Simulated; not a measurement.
# Magnetic state of Fe3Ge from several starts, part 2 of 2

A self-consistent run ends on one state, which hangs on the start. Several orders of Fe3Ge are therefore started and their energies compared.

Plane-wave spin-polarised DFT; first run at PBEsol; each input names its own settings.

So far, largest site moment (μB): step 2 (run 1 (ferro +++)) 2.56; step 4 (run 3 (antiferro q=(0,1/2,1/2) +−+−−+)) 2.49.

In doubt: couplings from runs with rigid moments are approximate, which bears on exchange couplings and what follows from them.

### 5. Run 4 (antiferro q=(0,1/2,1/2) +−+−+−)

Level of this step: PBEsol; plane-wave spin-polarised DFT, collinear, default PAW files, self-consistent single point.

This order needs a doubled cell of 8 atoms.

input.yaml

```yaml
crystal:
  lattice:
    - [0.0, 2.8755854299, 2.8755854299]
    - [5.7511708598, 0.0, 5.7511708598]
    - [5.7511708598, 2.8755854299, 2.8755854299]
  atoms:
    - { symbol: Fe, position: [0.5, 0.0, 0.5], spin: 2.8 }
    - { symbol: Fe, position: [0.5, 0.5, 0.5], spin: -2.8 }
    - { symbol: Fe, position: [0.25, 0.0, 0.25], spin: 2.8 }
    - { symbol: Fe, position: [0.25, 0.5, 0.25], spin: -2.8 }
    - { symbol: Fe, position: [0.75, 0.0, 0.75], spin: 2.8 }
    - { symbol: Fe, position: [0.75, 0.5, 0.75], spin: -2.8 }
    - { symbol: Ge, position: [0.0, 0.0, 0.0] }
    - { symbol: Ge, position: [0.0, 0.5, 0.0] }
magnetization:
  spin_polarized: true
kpoints:
  mp_grid: { grid: [14, 7, 14] }
hamiltonian:
  xc: pbesol
scf:
  occupations: { method: fermi_dirac, width: 0.1 }
  lower_state_search: "off"
checkpoint:
  write: ground.run
  compress: false
  write_wavefunctions: false
  write_every: 100000
```

The run is started by

```console
> dft run input.yaml --threads 2 --pin off --max-ram 5120MiB --backend cpu --events-out ev --progress --plain --runs-dir out
```

Numbers of over 12 decimals in the logs are rounded to 6 here.

What it wrote:

```text
[...]
Crystal: 8 atoms, lattice volume = 95.113 Å³
Basis set: ecut = 420 eV, 1875 PW (Γ), FFT grids on a1, a2−a3, −a1+a3
Bands: 85, of which v1, the nominal top of the filled ones, is band 62 counted from 1 (61 counted from 0)
Symmetry: 8 space group operations
[...]
k-points: 256 of 1372
[...]
Starting moments: Σ|m| = 16.8 μB on 6 of 8 sites
[...]
Per-site moments (μB) at R_I (Å): [(2.557615, 1.027261), (-2.557615, 1.027261), (1.024860, 1.027261), (-1.024860, 1.027261), (1.024860, 1.027261), (-1.024860, 1.027261), (0.00112952, 1.027261), (-0.00112952, 1.027261)]
Free energy (F): -35200.484222 eV
[...]
Internal energy: -35200.151224 eV  (E = F + TS)
E sigma→0 (E₀):  -35200.317723 eV
Entropy (-TS):   -0.332998 eV (-41.625 meV/atom)
Fermi energy:    18.155967 eV
[...]
[key lines of the parts left out:]
SCF converged after 31 iterations
Magnetization: 0.0000 μB (62.0000 up, 62.0000 down)
```

Wall time 3.4 min (2 threads of Arm Neoverse V1, shared host); peak memory 2.1 GiB.

The run ends antiferromagnetic, with moments up to 2.56 μB, 93.7 meV an atom above the first run in free energy.

### 6. Run 5 (antiferro q=(0,0,1/2) +−−+−+)

This order needs a doubled cell of 8 atoms.

This run holds the same structure in another cell (b 8.133 → 4.067 Å, c 7.044 → 8.133 Å, α 30.0 → 60.0°, β 54.7 → 60.0°).

input.yaml, the sections that differ from step 5:

```yaml
crystal:
  lattice:
    - [0.0, 2.8755854299, 2.8755854299]
    - [2.8755854299, 0.0, 2.8755854299]
    - [5.7511708598, 5.7511708598, 0.0]
  atoms:
    - { symbol: Fe, position: [0.5, 0.5, 0.25], spin: 2.8 }
    - { symbol: Fe, position: [0.5, 0.5, 0.75], spin: -2.8 }
    - { symbol: Fe, position: [0.25, 0.25, 0.125], spin: -2.8 }
    - { symbol: Fe, position: [0.25, 0.25, 0.625], spin: 2.8 }
    - { symbol: Fe, position: [0.75, 0.75, 0.375], spin: -2.8 }
    - { symbol: Fe, position: [0.75, 0.75, 0.875], spin: 2.8 }
    - { symbol: Ge, position: [0.0, 0.0, 0.0] }
    - { symbol: Ge, position: [0.0, 0.0, 0.5] }
kpoints:
  mp_grid: { grid: [14, 14, 7] }
# magnetization, hamiltonian, scf, checkpoint: as in step 5
```

What it wrote:

```text
[...]
Crystal: 8 atoms, lattice volume = 95.113 Å³
Basis set: ecut = 420 eV, 1853 PW (Γ)
Bands: 85, of which v1, the nominal top of the filled ones, is band 62 counted from 1 (61 counted from 0)
Symmetry: 12 space group operations
[...]
k-points: 144 of 1372
[...]
Starting moments: Σ|m| = 16.8 μB on 6 of 8 sites
[...]
Per-site moments (μB) at R_I (Å): [(2.537049, 1.027261), (-2.537049, 1.027261), (1.318731, 1.027261), (-1.318731, 1.027261), (1.318731, 1.027261), (-1.318731, 1.027261), (-1.0946212910938671e-17, 1.027261), (4.648202396991271e-18, 1.027261)]
Free energy (F): -35200.858250 eV
[...]
Internal energy: -35200.603405 eV  (E = F + TS)
E sigma→0 (E₀):  -35200.730828 eV
Entropy (-TS):   -0.254845 eV (-31.856 meV/atom)
Fermi energy:    18.169936 eV
[...]
[key lines of the parts left out:]
SCF converged after 45 iterations
Magnetization: 0.0000 μB (62.0000 up, 62.0000 down)
```

Elapsed: 2.6 min, on 2 threads; peak memory 1.4 GiB.

The run ends antiferromagnetic, with moments up to 2.54 μB; some typed moments turned over, 47.0 meV an atom above the first run in free energy.

### 7. Run 6 (antiferro q=(0,0,1/2) +−+−+−)

This order needs a doubled cell of 8 atoms.

input.yaml, the sections that differ from step 6:

```yaml
crystal:
  lattice:
    - [0.0, 2.8755854299, 2.8755854299]
    - [2.8755854299, 0.0, 2.8755854299]
    - [5.7511708598, 5.7511708598, 0.0]
  atoms:
    - { symbol: Fe, position: [0.5, 0.5, 0.25], spin: 2.8 }
    - { symbol: Fe, position: [0.5, 0.5, 0.75], spin: -2.8 }
    - { symbol: Fe, position: [0.25, 0.25, 0.125], spin: 2.8 }
    - { symbol: Fe, position: [0.25, 0.25, 0.625], spin: -2.8 }
    - { symbol: Fe, position: [0.75, 0.75, 0.375], spin: 2.8 }
    - { symbol: Fe, position: [0.75, 0.75, 0.875], spin: -2.8 }
    - { symbol: Ge, position: [0.0, 0.0, 0.0] }
    - { symbol: Ge, position: [0.0, 0.0, 0.5] }
# magnetization, kpoints, hamiltonian, scf, checkpoint: as in step 6
```

What it wrote:

```text
[...]
Crystal: 8 atoms, lattice volume = 95.113 Å³
Basis set: ecut = 420 eV, 1853 PW (Γ)
Bands: 85, of which v1, the nominal top of the filled ones, is band 62 counted from 1 (61 counted from 0)
Symmetry: 12 space group operations
[...]
k-points: 144 of 1372
[...]
Starting moments: Σ|m| = 16.8 μB on 6 of 8 sites
[...]
Per-site moments (μB) at R_I (Å): [(2.537111, 1.027261), (-2.537111, 1.027261), (1.318577, 1.027261), (-1.318577, 1.027261), (1.318577, 1.027261), (-1.318577, 1.027261), (-3.954084296581831e-17, 1.027261), (3.3243516632116143e-17, 1.027261)]
Free energy (F): -35200.858250 eV
[...]
Internal energy: -35200.603410 eV  (E = F + TS)
E sigma→0 (E₀):  -35200.730830 eV
Entropy (-TS):   -0.254841 eV (-31.855 meV/atom)
Fermi energy:    18.169947 eV
[...]
[key lines of the parts left out:]
SCF converged after 28 iterations
Magnetization: 0.0000 μB (62.0000 up, 62.0000 down)
```

Elapsed: 85 s, on 2 threads; peak memory 1.4 GiB; 2.8 min of CPU time.

The run ends antiferromagnetic, with moments up to 2.54 μB, 47.0 meV an atom above the first run in free energy.

### 8. The states side by side

Lowest of the starts tried; no proof of the ground state; «order kept» is no where a typed moment turned over or fell under 0.15 μB. Ranking, by row:

```csv
typed order,final state,order kept,energy over the lowest (meV an atom),energy (meV a magnetic atom),largest moment (μB),net moment (μB a cell),atoms
ferro +++,ferromagnetic,yes,0,0,2.557,5.627,4
"antiferro q=(0,0,1/2) +--+-+",antiferromagnetic,no,46.97,62.62,2.537,0,8
"antiferro q=(0,0,1/2) +-+-+-",antiferromagnetic,yes,46.97,62.62,2.537,0,8
"antiferro q=(0,1/2,1/2) +-+--+",antiferromagnetic,yes,75.77,101,2.487,0,8
"antiferro q=(0,1/2,1/2) +-+-+-",antiferromagnetic,yes,93.72,125,2.558,0,8
```

### 9. Do the couplings give these energies?

Couplings from a run on the lowest state (rigid moments), the nearest shells, then any above a tenth of the largest J:

```csv
pair,distance (Å),mean J (meV),range within the shell (meV)
Fe–Fe,2.49,20.3,0
Fe–Fe,2.88,4.89,0
Fe–Fe,4.07,-1.64,3.4
Fe–Fe,4.77,0.677,0
Fe–Fe,4.98,-0.552,2.3
Fe–Fe,5.75,-0.290,0.093
Fe–Fe,6.27,0.259,0
Fe–Fe,6.43,-0.142,0
```

With E = −Σ J e·e over ordered pairs, summed pair by pair out to 7.47 Å, the orders cost (meV a magnetic atom):

```csv
typed order,self-consistent,from the couplings
ferro +++,0.0,0.0
"antiferro q=(0,0,1/2) +-+-+-",62.6,70.5
"antiferro q=(0,1/2,1/2) +-+--+",101.0,104.3
"antiferro q=(0,1/2,1/2) +-+-+-",125.0,121.7
```

### 10. Results

* lowest state found: ferromagnetic (typed ferro +++)
* largest site moment in that state: 2.56 μB
* net moment a cell in that state: 5.63 μB
* next state: antiferromagnetic, 62.6 meV a magnetic atom higher

In words: Of the runs that finished, the ferromagnetic state from the start «ferro +++» lies lowest, with moments up to 2.56 μB, 63 meV a magnetic atom below the next, an antiferromagnetic state. 1 of 5 starts lost or turned typed moments, so their energies belong to the state reached, not the one typed. The couplings rank the orders as the self-consistent runs do; the largest miss is 7.86 meV, on an order at 62.6 meV. Not in the ranking, since the run did not finish: «antiferro q=(0,0,1/2) +−+−−+».

Caveats: Only free energies at a smearing of 0.1 eV are compared; with states at the Fermi level the differences shift at zero width. Only 4 distinct end states were reached, which is no proof of the ground state: further patterns and wavevectors are not in the ranking. The cell is a computed entry of a database, at its computed volume; whether it is the phase that this substance takes at low temperature was not checked, so the results belong to this structure alone. The program's own search for lower states was off in the run that this rests on.

[Logs and program files are shortened in this print: banners, set-up blocks, solver, clock and traceback lines can be left out without a mark of their own.]

[Logs are printed without paths, hosts, clocks, repeated set-up lines and the standing remarks that a program may print on its own settings, such as how far it seeks lower states.]

[Hosts, paths, dates, database ids (printed as entryN), source tags and the programs' standing remarks are cut or masked in the printed files.]

[Where a cell is said to come from a database of computed structures, the database is the Materials Project.]
